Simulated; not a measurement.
# V_Ca (0) in a 54-atom cell of CaO (Fm-3m)

How does the lattice of CaO (Fm-3m) respond to V_Ca at charge 0, and which states lie at the filling edge? The model is a cell of 54 host atoms with 1 Ca taken out.

Main program and level: unnamed code; plane-wave PAW DFT, r2SCAN; relaxation and single points of a defect supercell.

## 1. The structure

The cell holds 53 atoms: 26 Ca and 27 O. Its edges and angles: a = 10.325 Å, b = 10.325 Å, c = 10.325 Å, α = 60.0°, β = 60.0°, γ = 60.0°. It derives from CaO (space group Fm-3m). Nearest the centre at fractional (0.667, 0.667, 0.333): O28 at 2.43 Å, O32 at 2.43 Å, O44 at 2.43 Å, O34 at 2.43 Å, O50 at 2.43 Å, O46 at 2.43 Å, Ca45 at 3.44 Å, Ca47 at 3.44 Å.

The host's dielectric constants go in as inputs: 3.85 for the electrons alone, 16.67 with the ions, computed on the host (DFPT, PBEsol, on the r2SCAN cell), and a cell off the functional's own equilibrium shifts the ionic part.

The relaxed host is scaled by +1.5 % along all axes; the dielectric constants are those of the unstrained host.

The cell's shortest repeat is 10.3 Å.

## 2. Relaxation, r2SCAN

Each atom starts 0.05 Å or so off its site in a random direction: a symmetric start keeps its symmetry, and would miss off-centre moves and Jahn–Teller distortions. Forces are taken at one point at (¼, ¼, ¼).

A first try with fixed occupations did not converge (80 cycles in all, 73 s). This run has a Fermi–Dirac width of 0.01 eV.

File q0.relax_smeared/input.yaml:

```yaml
crystal:
  lattice:
    - [0.0, 7.30097332, 7.30097332]
    - [7.30097332, 0.0, 7.30097332]
    - [7.30097332, 7.30097332, 0.0]
  atoms:
    - { symbol: Ca, position: [0.0, 0.0, 0.0] }
    - { symbol: O, position: [0.16666667, 0.16666667, 0.16666667] }
    - { symbol: Ca, position: [0.0, 0.0, 0.33333333] }
    - { symbol: O, position: [0.16666667, 0.16666667, 0.5] }
    - { symbol: Ca, position: [0.0, 0.0, 0.66666667] }
    - { symbol: O, position: [0.16666667, 0.16666667, 0.83333333] }
    - { symbol: Ca, position: [0.0, 0.33333333, 0.0] }
    - { symbol: O, position: [0.16666667, 0.5, 0.16666667] }
    - { symbol: Ca, position: [0.0, 0.33333333, 0.33333333] }
    - { symbol: O, position: [0.16666667, 0.5, 0.5] }
    - { symbol: Ca, position: [0.0, 0.33333333, 0.66666667] }
    - { symbol: O, position: [0.16666667, 0.5, 0.83333333] }
    - { symbol: Ca, position: [0.0, 0.66666667, 0.0] }
    - { symbol: O, position: [0.16666667, 0.83333333, 0.16666667] }
    - { symbol: Ca, position: [0.0, 0.66666667, 0.33333333] }
    - { symbol: O, position: [0.16666667, 0.83333333, 0.5] }
    - { symbol: Ca, position: [0.0, 0.66666667, 0.66666667] }
    - { symbol: O, position: [0.16666667, 0.83333333, 0.83333333] }
    - { symbol: Ca, position: [0.33333333, 0.0, 0.0] }
    - { symbol: O, position: [0.5, 0.16666667, 0.16666667] }
    - { symbol: Ca, position: [0.33333333, 0.0, 0.33333333] }
    - { symbol: O, position: [0.5, 0.16666667, 0.5] }
    - { symbol: Ca, position: [0.33333333, 0.0, 0.66666667] }
    - { symbol: O, position: [0.5, 0.16666667, 0.83333333] }
    - { symbol: Ca, position: [0.33333333, 0.33333333, 0.0] }
    - { symbol: O, position: [0.5, 0.5, 0.16666667] }
    - { symbol: Ca, position: [0.33333333, 0.33333333, 0.33333333] }
    - { symbol: O, position: [0.5, 0.5, 0.5] }
    - { symbol: Ca, position: [0.33333333, 0.33333333, 0.66666667] }
    - { symbol: O, position: [0.5, 0.5, 0.83333333] }
    - { symbol: Ca, position: [0.33333333, 0.66666667, 0.0] }
    - { symbol: O, position: [0.5, 0.83333333, 0.16666667] }
    - { symbol: Ca, position: [0.33333333, 0.66666667, 0.33333333] }
    - { symbol: O, position: [0.5, 0.83333333, 0.5] }
    - { symbol: Ca, position: [0.33333333, 0.66666667, 0.66666667] }
    - { symbol: O, position: [0.5, 0.83333333, 0.83333333] }
    - { symbol: Ca, position: [0.66666667, 0.0, 0.0] }
    - { symbol: O, position: [0.83333333, 0.16666667, 0.16666667] }
    - { symbol: Ca, position: [0.66666667, 0.0, 0.33333333] }
    - { symbol: O, position: [0.83333333, 0.16666667, 0.5] }
    - { symbol: Ca, position: [0.66666667, 0.0, 0.66666667] }
    - { symbol: O, position: [0.83333333, 0.16666667, 0.83333333] }
    - { symbol: Ca, position: [0.66666667, 0.33333333, 0.0] }
    - { symbol: O, position: [0.83333333, 0.5, 0.16666667] }
    - { symbol: Ca, position: [0.66666667, 0.33333333, 0.33333333] }
    - { symbol: O, position: [0.83333333, 0.5, 0.5] }
    - { symbol: Ca, position: [0.66666667, 0.33333333, 0.66666667] }
    - { symbol: O, position: [0.83333333, 0.5, 0.83333333] }
    - { symbol: Ca, position: [0.66666667, 0.66666667, 0.0] }
    - { symbol: O, position: [0.83333333, 0.83333333, 0.16666667] }
    - { symbol: O, position: [0.83333333, 0.83333333, 0.5] }
    - { symbol: Ca, position: [0.66666667, 0.66666667, 0.66666667] }
    - { symbol: O, position: [0.83333333, 0.83333333, 0.83333333] }
  host:
    repeats: [3, 3, 3]
    atoms:
      - { symbol: Ca, position: [0.0, 0.0, 0.0] }
      - { symbol: O, position: [0.5, 0.5, 0.5] }
basis:
  ecutwfc: 500
  xc_grid: 2
hamiltonian:
  xc: r2scan
  pseudopotentials: { kind: paw, paw: { folder: soft_1 } }
kpoints:
  mp_grid: { grid: [1, 1, 1], shift: [0.25, 0.25, 0.25] }
scf:
  occupations: { method: fermi_dirac, width: 0.01 }
  max_iter: 80
output:
  forces: true
  charged_corrections:
    epsilon: 3.85
    static_epsilon: 16.67
    defect_position: [0.666667, 0.666667, 0.333333]
relax:
  f_tol: 0.02
  max_steps: 80
  random_displacement: { amplitude: 0.05, seed: 1119 }
checkpoint:
  write: "../q0.relax_smeared.run"
  compress: false
  write_wavefunctions: true
  write_every: 100000
```

Launch:

```bash
> dft run input.yaml --threads 4 --pin off --max-ram 15073MiB --backend cpu --events-out ev --progress --plain --runs-dir out
```

Numbers of over 12 decimals in the logs are rounded to 6 here.

Log:

```text
[... repeated set-up lines and file paths are left out, and long positions are rounded to six places ...]
Engine: dft, aarch64-unknown-linux-gnu
Pseudopotentials: kind: paw
Pseudopotential: Ca, paw, valence charge 10, recommended cutoff 500 eV (meta_gga), soft_1/Ca.paw
Pseudopotential: O, paw, valence charge 6, recommended cutoff 500 eV (meta_gga), soft_1/O.paw
Functional definition: r2SCAN
  parameter k0 = 0.174
  parameter k1 = 0.065
  parameter a1 = 4.9479
  exchange = r2scan_x(k0 = k0, k1 = k1, a1 = a1)
  correlation = r2scan_c
Crystal: 53 atoms, lattice volume = 778.345 Å³
Basis set: ecut = 500 eV, 19795 PW (Γ), exchange–correlation on 160×160×160 points (8 copies of the dense FFT grid, shifted against one another)
Bands: 264, of which v1, the nominal top of the filled ones, is band 211 counted from 1 (210 counted from 0)
Symmetry: 1 space group operations
k-points: 1
Non-local potential: Ca, projectors of the file, l = 0: 3, l = 1: 2, l = 2: 2
Non-local potential: O, projectors of the file, l = 0: 2, l = 1: 2, l = 2: 1
PAW form: soft (Blöchl's): semilocal exchange-correlation on the pseudo side does not see the compensation charge
PAW frozen core: Ca, regenerated for the run's functional (the file was generated under x = pbe(κ = 0.804, μ = 0.219515), c = pbe(β = 0.066725))
PAW frozen core: O, regenerated for the run's functional (the file was generated under x = pbe(κ = 0.804, μ = 0.219515), c = pbe(β = 0.066725))
PAW one-centre angular grid: Ca, 302 points (default); XC on 160 Gauss nodes
PAW one-centre angular grid: O, 302 points (default); XC on 160 Gauss nodes
Initial density: superposition of atomic densities (chi_scale 0.1, normalization cell, long waves kept (reshape's long-wave potential 0.28 eV rms))
Initial wavefunctions: pseudopotential atomic-orbital guess
Functional: x = r2scan, c = r2scan; τ floored in thin density (d = 2e-4 eV/Å³)
SCF iter   1: F=—  HF=-62816.388835 eV  |F-HF|=—  |Δ(HF+E_count)|=         —  Δρ=9.83e-2  dr2=8.09e1  dr2_τ=1.73e0  ethr=3.10e-3  ⟨swp⟩=7.0  Hψ=1109  notcnv=0  defer=42
preconditioner: auto → Resta (q_TF=auto, 2.464 Å⁻¹)  ε∞=3.1  [insulator: Δε(μ)=0.325 eV  Ē_g=17.486 eV  σ=0.010 eV  W_gap=1.00  n_scr=180 (ndim 8)  ℏωp=25.6 eV  f_vac=0.002  D(μ)=0.00/eV (n_scr^D=0)  ε∞_Penn≈3.1]
SCF iter   2: F=—  HF=-62810.491018 eV  |F-HF|=—  |Δ(HF+E_count)|=    5.90e0  Δρ=6.01e-2  dr2=3.20e1  dr2_τ=3.72e0  ethr=3.10e-3  ⟨swp⟩=4.0  Hψ=615  notcnv=0  defer=45
SCF iter   3: F=—  HF=-62807.736493 eV  |F-HF|=—  |Δ(HF+E_count)|=    2.75e0  Δρ=4.58e-2  dr2=2.20e1  dr2_τ=1.04e0  ethr=3.10e-3  ⟨swp⟩=3.0  Hψ=420  notcnv=0  defer=45
SCF iter   4: F=—  HF=-62809.079785 eV  |F-HF|=—  |Δ(HF+E_count)|=    1.34e0  Δρ=4.43e-2  dr2=1.90e1  dr2_τ=1.29e0  ethr=3.10e-3  ⟨swp⟩=3.0  Hψ=585  notcnv=0  defer=45
SCF iter   5: F=—  HF=-62809.150353 eV  |F-HF|=—  |Δ(HF+E_count)|=   7.06e-2  Δρ=4.28e-2  dr2=1.81e1  dr2_τ=1.02e0  ethr=3.10e-3  ⟨swp⟩=2.0  Hψ=419  notcnv=0  defer=45
SCF iter   6: F=—  HF=-62808.747480 eV  |F-HF|=—  |Δ(HF+E_count)|=   4.03e-1  Δρ=4.18e-2  dr2=1.94e1  dr2_τ=6.07e-1  ethr=3.10e-3  ⟨swp⟩=2.0  Hψ=323  notcnv=0  defer=45
SCF iter   7: F=—  HF=-62808.728167 eV  |F-HF|=—  |Δ(HF+E_count)|=   1.93e-2  Δρ=4.52e-2  dr2=2.32e1  dr2_τ=1.01e0  ethr=3.10e-3  ⟨swp⟩=3.0  Hψ=334  notcnv=0  defer=45
SCF iter   8: F=—  HF=-62807.410954 eV  |F-HF|=—  |Δ(HF+E_count)|=    1.32e0  Δρ=1.57e-2  dr2=2.73e0  dr2_τ=8.23e-2  ethr=3.10e-3  ⟨swp⟩=2.0  Hψ=316  notcnv=0  defer=45
SCF iter   9: F=—  HF=-62807.524981 eV  |F-HF|=—  |Δ(HF+E_count)|=   1.14e-1  Δρ=3.03e-2  dr2=1.03e1  dr2_τ=3.63e-1  ethr=6.46e-4  ⟨swp⟩=3.0  Hψ=312  notcnv=0  defer=45  recentre
SCF iter  10: F=—  HF=-62807.226468 eV  |F-HF|=—  |Δ(HF+E_count)|=   2.99e-1  Δρ=1.78e-2  dr2=3.60e0  dr2_τ=8.75e-2  ethr=6.46e-4  ⟨swp⟩=2.0  Hψ=393  notcnv=0  defer=45
SCF iter  11: F=—  HF=-62807.373086 eV  |F-HF|=—  |Δ(HF+E_count)|=   1.47e-1  Δρ=2.28e-2  dr2=5.72e0  dr2_τ=2.10e-1  ethr=6.46e-4  ⟨swp⟩=3.0  Hψ=285  notcnv=0  defer=45
SCF iter  12: F=—  HF=-62807.255724 eV  |F-HF|=—  |Δ(HF+E_count)|=   1.17e-1  Δρ=1.66e-2  dr2=3.01e0  dr2_τ=1.14e-1  ethr=6.46e-4  ⟨swp⟩=1.0  Hψ=219  notcnv=0  defer=45
SCF iter  13: F=—  HF=-62807.212403 eV  |F-HF|=—  |Δ(HF+E_count)|=   4.33e-2  Δρ=1.18e-2  dr2=1.54e0  dr2_τ=5.48e-2  ethr=6.46e-4  ⟨swp⟩=1.0  Hψ=219  notcnv=0  defer=45
SCF iter  14: F=—  HF=-62807.164902 eV  |F-HF|=—  |Δ(HF+E_count)|=   4.75e-2  Δρ=7.60e-3  dr2=5.63e-1  dr2_τ=9.08e-3  ethr=3.65e-4  ⟨swp⟩=1.0  Hψ=304  notcnv=0  defer=45
SCF iter  15: F=—  HF=-62807.153956 eV  |F-HF|=—  |Δ(HF+E_count)|=   1.09e-2  Δρ=9.98e-3  dr2=1.11e0  dr2_τ=3.41e-2  ethr=1.33e-4  ⟨swp⟩=1.0  Hψ=219  notcnv=0  defer=45
SCF iter  16: F=—  HF=-62807.146906 eV  |F-HF|=—  |Δ(HF+E_count)|=   7.05e-3  Δρ=1.15e-2  dr2=1.38e0  dr2_τ=4.40e-2  ethr=1.33e-4  ⟨swp⟩=3.0  Hψ=238  notcnv=0  defer=45
SCF iter  17: F=—  HF=-62807.128314 eV  |F-HF|=—  |Δ(HF+E_count)|=   1.86e-2  Δρ=6.49e-3  dr2=4.35e-1  dr2_τ=3.11e-2  ethr=1.33e-4  ⟨swp⟩=1.0  Hψ=219  notcnv=0  defer=45
SCF iter  18: F=—  HF=-62807.122374 eV  |F-HF|=—  |Δ(HF+E_count)|=   5.94e-3  Δρ=2.46e-3  dr2=6.04e-2  dr2_τ=7.50e-3  ethr=1.03e-4  ⟨swp⟩=1.0  Hψ=219  notcnv=0  defer=45
SCF iter  19: F=—  HF=-62807.121580 eV  |F-HF|=—  |Δ(HF+E_count)|=   7.94e-4  Δρ=2.65e-3  dr2=7.06e-2  dr2_τ=1.74e-3  ethr=1.43e-5  ⟨swp⟩=1.0  Hψ=219  notcnv=0  defer=45
SCF iter  20: F=—  HF=-62807.119672 eV  |F-HF|=—  |Δ(HF+E_count)|=   1.91e-3  Δρ=9.15e-4  dr2=8.10e-3  dr2_τ=2.69e-4  ethr=1.43e-5  ⟨swp⟩=1.0  Hψ=304  notcnv=0  defer=45
SCF iter  21: F=—  HF=-62807.121341 eV  |F-HF|=—  |Δ(HF+E_count)|=   1.67e-3  Δρ=1.56e-3  dr2=2.58e-2  dr2_τ=9.57e-4  ethr=1.92e-6  ⟨swp⟩=2.0  Hψ=223  notcnv=0  defer=45  recentre
SCF iter  22: F=—  HF=-62807.120856 eV  |F-HF|=—  |Δ(HF+E_count)|=   4.85e-4  Δρ=5.08e-4  dr2=2.27e-3  dr2_τ=1.16e-4  ethr=1.92e-6  ⟨swp⟩=1.0  Hψ=219  notcnv=0  defer=45
SCF iter  23: F=—  HF=-62807.120847 eV  |F-HF|=—  |Δ(HF+E_count)|=   8.08e-6  Δρ=4.71e-4  dr2=2.15e-3  dr2_τ=7.81e-5  ethr=5.37e-7  ⟨swp⟩=1.0  Hψ=219  notcnv=0  defer=45
SCF iter  24: F=—  HF=-62807.120831 eV  |F-HF|=—  |Δ(HF+E_count)|=   1.65e-5  Δρ=2.78e-4  dr2=6.31e-4  dr2_τ=2.35e-5  ethr=5.08e-7  ⟨swp⟩=1.0  Hψ=219  notcnv=0  defer=45
SCF iter  25: F=—  HF=-62807.120807 eV  |F-HF|=—  |Δ(HF+E_count)|=   2.38e-5  Δρ=1.32e-4  dr2=9.91e-5  dr2_τ=4.81e-6  ethr=1.50e-7  ⟨swp⟩=1.0  Hψ=219  notcnv=0  defer=45
SCF iter  26: F=—  HF=-62807.120806 eV  |F-HF|=—  |Δ(HF+E_count)|=   1.23e-6  Δρ=1.08e-4  dr2=1.15e-4  dr2_τ=5.75e-6  ethr=2.35e-8  ⟨swp⟩=2.0  Hψ=224  notcnv=0  defer=45
SCF iter  27: F=—  HF=-62807.120802 eV  |F-HF|=—  |Δ(HF+E_count)|=   3.44e-6  Δρ=5.06e-5  dr2=2.17e-5  dr2_τ=7.64e-7  ethr=2.35e-8  ⟨swp⟩=1.0  Hψ=219  notcnv=0  defer=45
SCF iter  28: F=-62807.120800 eV  HF=-62807.120802 eV  |F-HF|=2.35e-6  |Δ(HF+E_count)|=   6.01e-7  Δρ=2.09e-5  dr2=3.66e-6  dr2_τ=1.86e-7  ethr=2.37e-9  ⟨swp⟩=2.0  Hψ=573  notcnv=0
SCF 1 converged in 28 iterations: F = -62807.120800 eV  dr2 = 3.66e-6
  greatest PAW one-centre occupation: 0.995 electrons in one spin orbital (limit 2), on the Ca atom at site 18 (counted from 0), in its partial waves of l = 0
relax step   1: F+E_penalty+E_count = -62807.12079953 eV  Δ(F+E_penalty+E_count) = +0.000e0 eV  max|allowed force component| = 1.658e0 eV/Å  Δτ_max = 0.0000 Å  (28 SCF iters, dr2 threshold 1.00e-5 eV, accepted)
[... the SCF cycles and remarks between the steps are left out from here to the last step ...]
relax step   2: F+E_penalty+E_count = -62808.67197292 eV  Δ(F+E_penalty+E_count) = -1.551e0 eV  max|allowed force component| = 5.076e-1 eV/Å  Δτ_max = 0.1949 Å  (14 SCF iters, dr2 threshold 1.00e-4 eV, accepted)
relax step   3: F+E_penalty+E_count = -62808.81049508 eV  Δ(F+E_penalty+E_count) = -1.385e-1 eV  max|allowed force component| = 2.354e-2 eV/Å  Δτ_max = 0.0690 Å  (14 SCF iters, dr2 threshold 1.61e-5 eV, accepted)
relax step   4: F+E_penalty+E_count = -62808.81049898 eV  Δ(F+E_penalty+E_count) = -3.903e-6 eV  max|allowed force component| = 2.285e-2 eV/Å  Δτ_max = 0.0000 Å  (6 SCF iters, accepted)
SCF iter   1: F=—  HF=-62808.808658 eV  |F-HF|=—  |Δ(HF+E_count)|=         —  Δρ=4.26e-4  dr2=2.06e-3  dr2_τ=3.93e-3  ethr=9.29e-7  ⟨swp⟩=7.0  Hψ=832  notcnv=0  defer=45
SCF iter   2: F=—  HF=-62808.809488 eV  |F-HF|=—  |Δ(HF+E_count)|=   8.30e-4  Δρ=3.02e-4  dr2=1.04e-3  dr2_τ=1.47e-5  ethr=4.89e-7  ⟨swp⟩=3.0  Hψ=508  notcnv=0  defer=45
SCF iter   3: F=—  HF=-62808.809433 eV  |F-HF|=—  |Δ(HF+E_count)|=   5.47e-5  Δρ=2.47e-4  dr2=8.37e-4  dr2_τ=8.33e-6  ethr=2.47e-7  ⟨swp⟩=2.0  Hψ=402  notcnv=0  defer=45
SCF iter   4: F=—  HF=-62808.809379 eV  |F-HF|=—  |Δ(HF+E_count)|=   5.36e-5  Δρ=1.41e-4  dr2=2.76e-4  dr2_τ=3.03e-6  ethr=1.98e-7  ⟨swp⟩=1.0  Hψ=219  notcnv=0  defer=45
SCF iter   5: F=—  HF=-62808.809366 eV  |F-HF|=—  |Δ(HF+E_count)|=   1.35e-5  Δρ=7.36e-5  dr2=7.96e-5  dr2_τ=9.76e-7  ethr=6.55e-8  ⟨swp⟩=1.0  Hψ=219  notcnv=0  defer=45
SCF iter   6: F=—  HF=-62808.810813 eV  |F-HF|=—  |Δ(HF+E_count)|=   1.45e-3  Δρ=5.37e-5  dr2=4.63e-5  dr2_τ=3.14e-7  ethr=1.89e-8  ⟨swp⟩=1.0  Hψ=219  notcnv=0  defer=45
SCF iter   7: F=—  HF=-62808.810811 eV  |F-HF|=—  |Δ(HF+E_count)|=   2.12e-6  Δρ=4.14e-5  dr2=2.43e-5  dr2_τ=2.44e-7  ethr=1.10e-8  ⟨swp⟩=1.0  Hψ=219  notcnv=0  defer=45
SCF iter   8: F=—  HF=-62808.810808 eV  |F-HF|=—  |Δ(HF+E_count)|=   2.62e-6  Δρ=2.56e-5  dr2=8.88e-6  dr2_τ=9.07e-8  ethr=5.75e-9  ⟨swp⟩=1.0  Hψ=219  notcnv=0  defer=45
SCF iter   9: F=—  HF=-62808.810807 eV  |F-HF|=—  |Δ(HF+E_count)|=   6.05e-7  Δρ=1.34e-5  dr2=2.49e-6  dr2_τ=2.57e-8  ethr=2.10e-9  ⟨swp⟩=2.0  Hψ=271  notcnv=0  defer=45
SCF iter  10: F=—  HF=-62808.810807 eV  |F-HF|=—  |Δ(HF+E_count)|=   7.95e-8  Δρ=1.08e-5  dr2=1.65e-6  dr2_τ=1.37e-8  ethr=5.91e-10  ⟨swp⟩=1.0  Hψ=219  notcnv=0  defer=45
SCF iter  11: F=—  HF=-62808.810807 eV  |F-HF|=—  |Δ(HF+E_count)|=   1.19e-7  Δρ=8.06e-6  dr2=8.46e-7  dr2_τ=8.56e-9  ethr=3.92e-10  ⟨swp⟩=1.0  Hψ=219  notcnv=0  defer=45
SCF iter  12: F=—  HF=-62808.810807 eV  |F-HF|=—  |Δ(HF+E_count)|=   9.16e-8  Δρ=4.27e-6  dr2=2.32e-7  dr2_τ=3.67e-9  ethr=2.01e-10  ⟨swp⟩=2.0  Hψ=294  notcnv=0  defer=45
SCF iter  13: F=-62808.810807 eV  HF=-62808.810807 eV  |F-HF|=5.81e-8  |Δ(HF+E_count)|=   1.90e-8  Δρ=2.43e-6  dr2=7.37e-8  dr2_τ=1.32e-9  ethr=2.37e-11  ⟨swp⟩=2.0  Hψ=673  notcnv=0
SCF 5 converged in 13 iterations: F = -62808.810807 eV  dr2 = 7.37e-8
relax step   5: F+E_penalty+E_count = -62808.81080701 eV  Δ(F+E_penalty+E_count) = -3.080e-4 eV  max|allowed force component| = 1.877e-3 eV/Å  Δτ_max = 0.0032 Å  (13 SCF iters, accepted)
NSCF: frozen V_eff on 1 k-points
the band table was solved once a step of the walk had ended and its energy, with any forces and stress, was formed, with the checks that follow a solve (1153 applications of the Hamiltonian). They found nothing against the state; [...]
iter 1 solved again at ethr=1.75e-11 eV; its pass at ethr=3.10e-3 eV (dr2=7.40e-8 eV) is discarded
SCF iter   1: F=—  HF=-62808.810807 eV  |F-HF|=—  |Δ(HF+E_count)|=         —  Δρ=2.42e-6  dr2=7.36e-8  dr2_τ=1.33e-9  ethr=1.75e-11  ⟨swp⟩=1.0  Hψ=734  notcnv=0
SCF iter   2: F=-62808.810807 eV  HF=-62808.810807 eV  |F-HF|=4.36e-8  |Δ(HF+E_count)|=   1.50e-9  Δρ=1.97e-6  dr2=5.03e-8  dr2_τ=5.89e-10  ethr=1.74e-11  ⟨swp⟩=2.0  Hψ=480  notcnv=0
SCF 6 converged in 2 iterations: F = -62808.810807 eV  dr2 = 5.03e-8
NSCF: frozen V_eff on 1 k-points
the band table was solved once a step of the walk had ended and its energy, with any forces and stress, was formed, with the checks that follow a solve (893 applications of the Hamiltonian). They found nothing against the state; [...]
SCF converged after 2 iterations
Free energy (F): -62808.810807 eV
Harris-Foulkes:  -62808.810807 eV  (|F-HF|=4.36e-8)
Internal energy: -62808.783081 eV  (E = F + TS)
E sigma→0 (E₀):  -62808.796944 eV
Entropy (-TS):   -0.027726 eV (-0.523 meV/atom)
Fermi energy:    6.453310 eV
--- Per-component energies (eV) ---
  E_band       = -3338.343928
  E_kinetic    = 11217.623245
  E_local      = -25156.004980  (includes V_loc(G=0)·N_el)
  E_nonlocal   = 3721.899153
  E_hartree    = 8460.753286
  E_xc         = -5259.692583
  E_vxc        = -7494.296245  (∫ρ·V_xc dr)
  E_paw        = -27088.349487  (= ΣΔE_a)
  E_vpaw       = -3013.311823  (= ΣTr[D̂ρ^β])
  E_aug_tail   = 0.006548  (compensation charges beyond the density's cutoff)
  E_vtau       = 464.234719  (kinetic-family band-sum trace: ∫τ·v_τ [+ j·A + Jᵃ·Aᵃ] dr)
  E_ewald      = -28698.418549
  E_core_change = -6.599714  (= ΣΔE_core)
  E_smearing   = -0.027726  (= −TS)
  E_closure    = 0.000000  (closes the sum)
  Σ components = -62808.810807   (vs F -62808.810807, Δ=0.00e0)
--- Forces (eV/Å), atoms counted from 1 ---
  atom   1  Ca     0.00031852     0.00035099    -0.00058687
  atom   2  O      0.00051884     0.00130208     0.00039785
  [... 25 atoms left out ...]
  atom  28  O      0.00047791     0.00001200    -0.00053061
  [... 3 atoms left out ...]
  atom  32  O      0.00010252     0.00039827    -0.00009379
  atom  33  Ca    -0.00002164     0.00121656    -0.00126194
  atom  34  O      0.00050005    -0.00057830    -0.00035092
  atom  35  Ca     0.00013393     0.00089332    -0.00123932
  [... 8 atoms left out ...]
  atom  44  O      0.00027610    -0.00040527     0.00051788
  atom  45  Ca     0.00084057     0.00164155    -0.00133075
  atom  46  O     -0.00089727     0.00084803     0.00033683
  atom  47  Ca    -0.00058350    -0.00101946    -0.00120626
  [... 2 atoms left out ...]
  atom  50  O      0.00016190     0.00133549    -0.00049742
  [... 3 atoms left out ...]
  max |Σ_I F_I| component: 2.73e-2 eV/Å
--- Band table (eV) ---
  k-point 0: bands = ["-32.7213", "-32.7069", "-32.6847", "-32.6823", [... 256 left out ...] "14.6579", "14.7395", "14.7396", "14.7608"]
--- Relaxed structure (5 steps of the walk, 5 accepted, 0 SCFs on fresh bases) ---
  F+E_penalty+E_count = -62808.81080701 eV   max|allowed force component| = 1.877e-3 eV/Å
  atoms:
    - { symbol: Ca, position: [0.000778, 0.001309, -0.001608] }
    - { symbol: O, position: [0.166329, 0.166853, 0.166050] }
    [... 25 atoms left out ...]
    - { symbol: O, position: [0.486097, 0.486625, 0.513042] }
    [... 3 atoms left out ...]
    - { symbol: O, position: [0.486037, 0.847204, 0.152464] }
    - { symbol: Ca, position: [0.338929, 0.667010, 0.332829] }
    - { symbol: O, position: [0.486039, 0.847194, 0.513084] }
    - { symbol: Ca, position: [0.339058, 0.666914, 0.660072] }
    [... 8 atoms left out ...]
    - { symbol: O, position: [0.846682, 0.486559, 0.152467] }
    - { symbol: Ca, position: [0.666477, 0.339458, 0.332822] }
    - { symbol: O, position: [0.846637, 0.486591, 0.513073] }
    - { symbol: Ca, position: [0.666389, 0.339587, 0.660081] }
    [... 2 atoms left out ...]
    - { symbol: O, position: [0.846621, 0.847174, 0.152470] }
    [... 3 atoms left out ...]
```

Wall time 2 min (4 threads of Arm Neoverse V2, shared host); peak memory 2 GiB; 7.8 min of CPU time.

(Part 1 of 2 ends here.)

[Logs are printed without paths, hosts, clocks, repeated set-up lines and the standing remarks that a program may print on its own settings, such as how far it seeks lower states.]

[Hosts, paths, dates, database ids (printed as entryN), source tags and the programs' standing remarks are cut or masked in the printed files.]

[A defect's name tells the site on which it was built; relaxed atoms can leave that site.]

[For some hosts the program warned that the k-mesh of the response run may be too coarse for force constants and the static dielectric constant; such warnings are not shown here.]
